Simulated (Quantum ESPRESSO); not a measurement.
# AlRh (Pm-3m): the Al L₃ absorption edge

Aim: the near-edge shape at the Al L₃ edge of AlRh (Pm-3m), and what the core hole does to it.

Method: X-ray absorption near-edge structure, plane-wave PAW PBEsol, one-electron final states by a Lanczos continued fraction, in Quantum ESPRESSO 7.5.

## 1. Set-up

The structure is cubic, space group Pm-3m (No. 221). The conventional cell has a = 2.977 Å, b = 2.977 Å, c = 2.977 Å, α = 90.00°, β = 90.00°, γ = 90.00°. Nearest to Rh lie 8 Al at 2.58 Å. Nearest to Al lie 8 Rh at 2.58 Å. Farther neighbours are not listed.

Structure file:

```cif
data_structure
_symmetry_space_group_name_H-M 'Pm-3m'
_symmetry_Int_Tables_number 221
_cell_length_a 2.9773
_cell_length_b 2.9773
_cell_length_c 2.9773
_cell_angle_alpha 90.000
_cell_angle_beta 90.000
_cell_angle_gamma 90.000
_cell_volume 26.39
loop_
_atom_site_label
_atom_site_type_symbol
_atom_site_symmetry_multiplicity
_atom_site_Wyckoff_symbol
_atom_site_fract_x
_atom_site_fract_y
_atom_site_fract_z
_atom_site_occupancy
Rh1 Rh 1 b 0.50000 0.50000 0.50000 1
Al1 Al 1 a 0.00000 0.00000 0.00000 1
```

## 2. The field without a hole

A plain self-consistent run shows whether there is a gap, which decides the set-up of the core-hole run.

The PAW data sets are made with ld1.x, with reconstruction data.

The input, scf.in:

```
&control
   calculation='scf', prefix='x', pseudo_dir='../pp', outdir='tmp', tprnfor=.true.
/
&system
   ibrav=0, nat=2, ntyp=2, nbnd=14
   ecutwfc=53, ecutrho=400
   occupations='smearing', smearing='mv', degauss=0.015
/
&electrons
   conv_thr=2.0e-08, electron_maxstep=120
   mixing_beta=0.5
/
ATOMIC_SPECIES
Rh 1.0 Rh.pbesol-spn-kjpaw.UPF
Al3 1.0 Al.pbesol-n-kjpaw.UPF
CELL_PARAMETERS angstrom
  2.97732247 0.00000000 0.00000000
  0.00000000 2.97732247 0.00000000
  0.00000000 0.00000000 2.97732247
ATOMIC_POSITIONS crystal
Rh   0.50000000 0.50000000 0.50000000
Al3  0.00000000 0.00000000 0.00000000
K_POINTS automatic
9 9 9 0 0 0
```

Run with:

```
$ OMP_NUM_THREADS=1 mpirun --oversubscribe --bind-to none -np 4 pw.x -nk 4 -in scf.in > scf.out
```

The log of the run:

```text
     [... banner and references ...]
using ibrav=0 with symmetry is DISCOURAGED, use correct ibrav instead

     G-vector sticks info
     --------------------

     Using Slab Decomposition

     bravais-lattice index     =            0
     lattice parameter (alat)  =       5.6263  a.u.
     unit-cell volume          =     178.1042 (a.u.)^3
     number of atoms/cell      =            2
     number of atomic types    =            2
     number of electrons       =        20.00
     number of Kohn-Sham states=           14
     kinetic-energy cutoff     =      53.0000  Ry
     charge density cutoff     =     400.0000  Ry
     scf convergence threshold =      2.0E-08
     mixing beta               =       0.5000
     number of iterations used =            8  plain     mixing
     Exchange-correlation= SLA  PW   PSX  PSC
                           (   1   4  10   8   0   0   0)

     celldm(1)=   5.626324  celldm(2)=   0.000000  celldm(3)=   0.000000
     celldm(4)=   0.000000  celldm(5)=   0.000000  celldm(6)=   0.000000

     crystal axes: (cart. coord. in units of alat)
               a(1) = (   1.000000   0.000000   0.000000 )
               a(2) = (   0.000000   1.000000   0.000000 )
               a(3) = (   0.000000   0.000000   1.000000 )

     reciprocal axes: (cart. coord. in units 2 pi/alat)
               b(1) = (  1.000000  0.000000  0.000000 )
               b(2) = (  0.000000  1.000000  0.000000 )
               b(3) = (  0.000000  0.000000  1.000000 )

     PseudoPot. #1 for Rh:     Pseudo is Projector augmented-wave + core cor, Zval = 17.0

     PseudoPot. #2 for Al:     Pseudo is Projector augmented-wave + core cor, Zval =  3.0

     atomic species   valence    mass     pseudopotential
     Rh               17.00     1.00000     Rh( 1.00)
     Al3               3.00     1.00000     Al( 1.00)

     48 Sym. Ops., with inversion, found

   Cartesian axes

     site n.     atom                  positions (alat units)
         1        Rh     tau(   1) = (   0.5000000   0.5000000   0.5000000  )
         2        Al3    tau(   2) = (   0.0000000   0.0000000   0.0000000  )

     number of k points=    35  Marzari-Vanderbilt smearing, width (Ry)=  0.0150
                       cart. coord. in units 2pi/alat
        k(    1) = (   0.0000000   0.0000000   0.0000000), wk =   0.0027435
        k(    2) = (   0.0000000   0.0000000   0.1111111), wk =   0.0164609
        k(    3) = (   0.0000000   0.0000000   0.2222222), wk =   0.0164609
        k(    4) = (   0.0000000   0.0000000   0.3333333), wk =   0.0164609
        k(    5) = (   0.0000000   0.0000000   0.4444444), wk =   0.0164609
[...]
k(   33) = (   0.3333333   0.3333333   0.4444444), wk =   0.0658436
        k(   34) = (   0.3333333   0.4444444   0.4444444), wk =   0.0658436
        k(   35) = (   0.4444444   0.4444444   0.4444444), wk =   0.0219479

     Dense  grid:    23871 G-vectors     FFT dimensions: (  36,  36,  36)

     Smooth grid:     9171 G-vectors     FFT dimensions: (  27,  27,  27)

     Initial potential from superposition of free atoms

     starting charge      19.9974, renormalised to      20.0000
     Starting wfcs are   14 randomized atomic wfcs
     Checking if some PAW data can be deallocated...

     per-process dynamical memory:    40.0 Mb

     Self-consistent Calculation

     iteration #  1     ecut=    53.00 Ry     beta= 0.50
     Davidson diagonalization with overlap
     ethr =  1.00E-02,  avg # of iterations =  4.2

     Threshold (ethr) on eigenvalues was too large:
     Diagonalizing with lowered threshold

     Davidson diagonalization with overlap
     ethr =  4.49E-04,  avg # of iterations =  1.5

     total energy              =    -504.05375306 Ry
     estimated scf accuracy    <       0.08577769 Ry

     iteration #  2     ecut=    53.00 Ry     beta= 0.50
     Davidson diagonalization with overlap
     ethr =  4.29E-04,  avg # of iterations =  2.3

     total energy              =    -504.06888880 Ry
     estimated scf accuracy    <       0.07655724 Ry

     iteration #  3     ecut=    53.00 Ry     beta= 0.50
     Davidson diagonalization with overlap
     ethr =  3.83E-04,  avg # of iterations =  2.0

     total energy              =    -504.08164200 Ry
     estimated scf accuracy    <       0.00217526 Ry

     iteration #  4     ecut=    53.00 Ry     beta= 0.50
     Davidson diagonalization with overlap
     ethr =  1.09E-05,  avg # of iterations =  2.5

     total energy              =    -504.08192145 Ry
     estimated scf accuracy    <       0.00005549 Ry

     iteration #  5     ecut=    53.00 Ry     beta= 0.50
     Davidson diagonalization with overlap
     ethr =  2.77E-07,  avg # of iterations =  2.4

     total energy              =    -504.08193751 Ry
     estimated scf accuracy    <       0.00004456 Ry

     iteration #  6     ecut=    53.00 Ry     beta= 0.50
     Davidson diagonalization with overlap
     ethr =  2.23E-07,  avg # of iterations =  2.0

     total energy              =    -504.08194456 Ry
     estimated scf accuracy    <       0.00000017 Ry

     iteration #  7     ecut=    53.00 Ry     beta= 0.50
     Davidson diagonalization with overlap
     ethr =  8.70E-10,  avg # of iterations =  4.9

     total energy              =    -504.08194487 Ry
     estimated scf accuracy    <       0.00000012 Ry

     iteration #  8     ecut=    53.00 Ry     beta= 0.50
     Davidson diagonalization with overlap
     ethr =  6.10E-10,  avg # of iterations =  1.0

     total energy              =    -504.08194484 Ry
     estimated scf accuracy    <       0.00000005 Ry

     iteration #  9     ecut=    53.00 Ry     beta= 0.50
     Davidson diagonalization with overlap
     ethr =  2.59E-10,  avg # of iterations =  2.0

     End of self-consistent calculation

          k = 0.0000 0.0000 0.0000 (  1189 PWs)   bands (ev):

   -61.6808 -29.5567 -29.5567 -29.5567   6.2700  12.1389  12.1389  15.4274
    15.4274  15.4274  22.1792  22.1792  22.1792  26.7257

          k = 0.0000 0.0000 0.1111 (  1185 PWs)   bands (ev):

   -61.6795 -29.5742 -29.5552 -29.5552   6.5032  12.2119  12.2147  15.2013
    15.2013  15.4512  21.0058  22.5965  22.5965  26.3376

          k = 0.0000 0.0000 0.2222 (  1165 PWs)   bands (ev):

   -61.6763 -29.6186 -29.5514 -29.5514   7.1798  12.2993  12.4056  14.7041
    14.7041  15.5130  19.1473  23.6688  23.6688  25.4277

          k = 0.0000 0.0000 0.3333 (  1177 PWs)   bands (ev):

   -61.6729 -29.6693 -29.5473 -29.5473   8.2320  11.9700  12.6432  14.2267
    14.2267  15.5848  17.8795  24.4826  25.1061  25.1061

          k = 0.0000 0.0000 0.4444 (  1161 PWs)   bands (ev):

   -61.6705 -29.7017 -29.5445 -29.5445   9.5318  10.9652  12.8105  13.9509
    13.9509  15.6322  17.4530  23.9000  26.6550  26.6550

[...]
k = 0.3333 0.3333 0.4444 (  1155 PWs)   bands (ev):

   -61.6551 -29.6764 -29.6426 -29.6412  10.7047  11.8029  11.8997  14.9814
    15.2345  16.8526  18.7902  20.8692  22.0855  24.2798

          k = 0.3333 0.4444 0.4444 (  1144 PWs)   bands (ev):

   -61.6528 -29.6730 -29.6727 -29.6385  10.8327  11.6305  11.6743  15.1732
    16.2810  17.7385  19.0290  19.9669  21.0299  24.0205

          k = 0.4444 0.4444 0.4444 (  1133 PWs)   bands (ev):

   -61.6505 -29.6697 -29.6692 -29.6692  11.1281  11.3316  11.3316  16.3486
    16.3486  18.7860  19.2922  20.1604  20.1604  24.1161

     the Fermi energy is    17.0616 ev

!    total energy              =    -504.08194485 Ry
     total all-electron energy =    -10048.901753 Ry
     estimated scf accuracy    <          5.7E-10 Ry
     smearing contrib. (-TS)   =       0.00012603 Ry
     internal energy E=F+TS    =    -504.08207088 Ry

     The total energy is F=E-TS. E is the sum of the following terms:
     one-electron contribution =     -88.64536448 Ry
     hartree contribution      =      57.14544734 Ry
     xc contribution           =     -32.27150775 Ry
     ewald contribution        =    -164.81669187 Ry
     one-center paw contrib.   =    -275.49395412 Ry

     convergence has been achieved in   9 iterations

     Forces acting on atoms (cartesian axes, Ry/au):

     atom    1 type  1   force =     0.00000000    0.00000000    0.00000000
     atom    2 type  2   force =     0.00000000    0.00000000    0.00000000

     Total force =     0.000000     Total SCF correction =     0.000000

     XML data file, charge density, pseudopotentials, collected wavefunctions

=------------------------------------------------------------------------------=
   JOB DONE.
=------------------------------------------------------------------------------=
```

Run time: 4 s. Hardware: 4 MPI ranks of Intel Xeon 6975P-C (Granite Rapids), shared host; peak memory 0.08 GiB.

Absorbing atoms carry a label of their own (element plus a letter or digit), as the spectrum program needs them as separate species.

The mesh shows no gap, so the system is treated as a metal and the core electron is put at the Fermi level (neutral cell).

## 3. Spectrum without a core hole, Al atom 2

This cheap baseline ignores the attraction of the hole: it shows the absorber's empty states as they are in the ground state.

The absorber has 8 Rh at 2.58 Å and 6 Al at 2.98 Å (cube and octahedron, as in bcc, site symmetry m-3m).

The input, xspectra.in:

```
&input_xspectra
   calculation='xanes_dipole', edge='L3'
   prefix='x', outdir='tmp', xiabs=2, xe0=17.0616
   xonly_plot=.false., x_save_file='xanes.sav'
   xniter=3000, xcheck_conv=20, xerror=0.005
   xcoordcrys=.false., xepsilon(1)=1, xepsilon(2)=0, xepsilon(3)=0
/
&plot
   xnepoint=413, xemin=-10, xemax=45, terminator=.true., cut_occ_states=.true.
   xgamma=0.4
/
&pseudos
   filecore='../Al.wfc'
/
&cut_occ
   cut_desmooth=0.1, cut_stepl=0.05, cut_stepu=0.05, cut_ierror=1e-5
/
10 10 10 0 0 0
```

Run with:

```
$ OMP_NUM_THREADS=1 mpirun --oversubscribe --bind-to none -np 4 xspectra.x -nk 4 -in xspectra.in > xspectra.out
```

The log of the run:

```text
     [... banner and references ...]
Reading input_file

     calculation: xanes_dipole

     xepsilon  [cartesian coordinates]:   1.000000   0.000000   0.000000

     xonly_plot: FALSE
        => complete calculation: Lanczos + spectrum plot

     filecore (core-wavefunction file): ../Al.wfc

     main plot parameters:
        cut_occ_states: TRUE
        gamma_mode:  constant
        -> using xgamma [eV]:  0.40
        xemin [eV]: -10.00
        xemax [eV]:  45.00
        xnepoint:  413
        xe0 [eV]:  17.061600 (energy zero read in input file)

[...]
Results of STEP 1 successfully written in x_save_file
     x_save_file name:
     ->  xanes.sav
     x_save_file version:  2

     ... End STEP 1 ...

     ... Begin STEP 2 ...

     The spectrum is calculated using the following parameters:
        xe0 [eV]:   17.0616
        the occupied states are elimintate from the spectrum
        xemin [eV]: -10.00
        xemax [eV]:  45.00
        xnepoint:  413
        constant broadening parameter [eV]:    0.400
        Core level energy [eV]:  -72.50
         (from electron binding energy of neutral atoms in X-ray data booklet)

     Cross-section successfully written in xanes.dat

     ... End STEP 2 ...

                                END JOB XSpectra
```

Elapsed: 48 s, on 4 MPI ranks; peak memory 0.16 GiB.

The Al L₃ spectrum, Al atom 2, no core hole (energy from the energy zero of the input (xe0, at the border of filled and empty states); intensity scaled to a mean of 1 over the first 20 eV; the points at xe0, where the cut of filled states can leave a spike, are interpolated):

```tsv
E (eV)	intensity
-2.0	0.12
-1.5	0.18
-1.0	0.29
-0.5	0.58
0.0	1.74
0.5	2.84
1.0	2.26
1.5	1.72
2.0	1.24
2.5	1.01
3.0	0.91
3.5	1.15
4.0	1.70
4.5	1.87
5.0	1.53
5.5	1.50
6.0	1.29
6.5	1.37
7.0	1.42
7.5	1.31
8.0	1.03
8.5	0.97
9.0	0.94
9.5	0.78
10.0	0.68
10.5	0.69
11.0	0.65
11.5	0.58
12.0	0.66
12.5	0.63
13.0	0.59
13.5	0.55
14.0	0.51
14.5	0.49
15.0	0.54
15.5	0.60
16.0	0.53
16.5	0.56
17.0	0.62
17.5	0.57
18.0	0.55
18.5	0.58
19.0	0.58
19.5	0.64
20.0	0.49
20.5	0.43
21.0	0.44
21.5	0.38
22.0	0.37
22.5	0.41
23.0	0.33
23.5	0.29
24.0	0.35
24.5	0.36
25.0	0.26
25.5	0.22
26.0	0.26
26.5	0.30
27.0	0.35
27.5	0.40
28.0	0.41
28.5	0.42
29.0	0.39
29.5	0.41
30.0	0.37
30.5	0.33
31.0	0.32
31.5	0.30
32.0	0.28
```

Main maxima below 24 eV (height): 0.5 eV (2.87), 4.6 eV (1.87), 6.8 eV (1.45), 12.2 eV (0.67), 17.0 eV (0.62) and 19.4 eV (0.68). At an L edge the dipole rule allows s and d final states: the first features are the absorber's empty s states, and d weight takes over some eV higher.

## 4. Another broadening

The final state's lifetime shortens with energy, so measured features broaden above the edge; the saved Lanczos coefficients are redrawn with a width that grows.

The input, xspectra_plot.in:

```
&input_xspectra
   calculation='xanes_dipole', edge='L3'
   prefix='x', outdir='tmp', xiabs=2, xe0=17.0616
   xonly_plot=.true., x_save_file='xanes.sav'
   xniter=3000, xcheck_conv=20, xerror=0.005
   xcoordcrys=.false., xepsilon(1)=1, xepsilon(2)=0, xepsilon(3)=0
/
&plot
   xnepoint=413, xemin=-10, xemax=45, terminator=.true., cut_occ_states=.true.
   gamma_mode='variable', gamma_energy(1)=4, gamma_energy(2)=25, gamma_value(1)=0.3, gamma_value(2)=2.5
/
&pseudos
   filecore='../Al.wfc'
/
&cut_occ
   cut_desmooth=0.1, cut_stepl=0.05, cut_stepu=0.05, cut_ierror=1e-5
/
10 10 10 0 0 0
```

Run with:

```
$ OMP_NUM_THREADS=1 xspectra.x -in xspectra_plot.in > xspectra_plot.out
```

The log of the run:

```text
     [... banner and references ...]
Reading input_file
     -------------------------------------------------------------------------

     calculation: xanes_dipole

     xonly_plot: TRUE
        => only the spectrum plot

     main plot parameters:
        cut_occ_states: TRUE
        gamma_mode:  variable
        -> first, constant up to point ( 4.00, 0.30) [eV]
        -> then, linear up to point (25.00, 2.50) [eV]
        -> finally, constant up to xemax
        xemin [eV]: -10.00
        xemax [eV]:  45.00
        xnepoint:  413
[...]
xemin [eV]: -10.00
        xemax [eV]:  45.00
        xnepoint:  413
        energy-dependent broadening parameter:
         -> first, constant up to point ( 4.00, 0.30) [eV]
         -> then, linear up to point (25.00, 2.50) [eV]
         -> finally, constant up to xemax
        Core level energy [eV]:  -72.50
         (from electron binding energy of neutral atoms in X-ray data booklet)

     Cross-section successfully written in xanes.dat

     -------------------------------------------------------------------------
                                END JOB XSpectra
     -------------------------------------------------------------------------
[key lines of the parts left out:]
Fermi level [eV]:  17.2391
```

The job ended after 21 s (1 MPI rank; peak memory 0.24 GiB).

With a Lorentzian half width 0.3 eV up to 4 eV, rising linearly to 2.5 eV at 25 eV, the maxima are 0.5 eV (3.25) and 4.4 eV (1.93).

## 5. Supercell without a hole, the energy reference

The photon energy needs a difference of total energies, so the cell and mesh of the coming hole run are first run without a hole.

The input, scf.in:

```
&control
   calculation='scf', prefix='x', pseudo_dir='../pp', outdir='tmp', tprnfor=.true.
/
&system
   ibrav=0, nat=16, ntyp=2, nbnd=99
   ecutwfc=53, ecutrho=400
   occupations='smearing', smearing='mv', degauss=0.015
/
&electrons
   conv_thr=1.6e-07, electron_maxstep=120
   mixing_beta=0.5
/
ATOMIC_SPECIES
Rh 1.0 Rh.pbesol-spn-kjpaw.UPF
Al 1.0 Al.pbesol-n-kjpaw.UPF
CELL_PARAMETERS angstrom
  5.95464494 0.00000000 0.00000000
  0.00000000 5.95464494 0.00000000
  0.00000000 0.00000000 5.95464494
ATOMIC_POSITIONS crystal
Rh   0.25000000 0.25000000 0.25000000
Rh   0.25000000 0.25000000 0.75000000
Rh   0.25000000 0.75000000 0.25000000
Rh   0.75000000 0.25000000 0.25000000
Rh   0.25000000 0.75000000 0.75000000
Rh   0.75000000 0.25000000 0.75000000
Rh   0.75000000 0.75000000 0.25000000
Rh   0.75000000 0.75000000 0.75000000
Al   0.00000000 0.00000000 0.00000000
Al   0.00000000 0.00000000 0.50000000
Al   0.00000000 0.50000000 0.00000000
Al   0.50000000 0.00000000 0.00000000
Al   0.00000000 0.50000000 0.50000000
Al   0.50000000 0.00000000 0.50000000
Al   0.50000000 0.50000000 0.00000000
Al   0.50000000 0.50000000 0.50000000
K_POINTS automatic
4 4 4 0 0 0
```

Run with:

```
$ OMP_NUM_THREADS=1 mpirun --oversubscribe --bind-to none -np 4 pw.x -nk 4 -in scf.in > scf.out
```

The log of the run:

```text
     [... banner and references ...]
[banner, memory and clock lines left out]
Found identity + (  0.0000  0.0000 -0.5000) symmetry
     This is a supercell, fractional translations are disabled
     using ibrav=0 with symmetry is DISCOURAGED, use correct ibrav instead

     G-vector sticks info

     bravais-lattice index     =            0
     lattice parameter (alat)  =      11.2526  a.u.
     unit-cell volume          =    1424.8338 (a.u.)^3
[...]
atom    3 type  1   force =     0.00000096   -0.00000096    0.00000096
[...]
atom   15 type  2   force =     0.00000000    0.00000000    0.00000000
     atom   16 type  2   force =     0.00000000    0.00000000    0.00000000

     Total force =     0.000005     Total SCF correction =     0.000057
     SCF correction compared to forces is large: reduce conv_thr to get better values

     XML data file, charge density, pseudopotentials, collected wavefunctions
[key lines of the parts left out:]
!    total energy              =   -4032.64878357 Ry
the Fermi energy is    17.1961 ev
convergence has been achieved in  10 iterations
```

Run time: 60 s. Hardware: 4 MPI ranks; peak memory 0.39 GiB; 4 min of CPU time.

Reference energy: -1093778.096 eV with the cores included.

(Continued in part 2 of 3.)

[Banner, clock and machine lines of the logs are left out without a mark of their own.]

[Logs are printed without paths, hosts, clocks, repeated set-up lines and the standing remarks that a program may print on its own settings, such as how far it seeks lower states.]

[Hosts, paths, dates, database ids (printed as entryN), source tags and the programs' standing remarks are cut or masked in the printed files.]

[Lists of maxima count a maximum above −3 eV only where it reaches 4 % of the highest in the window and stands out from its surroundings by 2 % of it (1.5 % where it reaches 55 %); shoulders and weaker maxima are passed over, and of the rest the first, up to two pre-edge ones and the few strongest are named.]
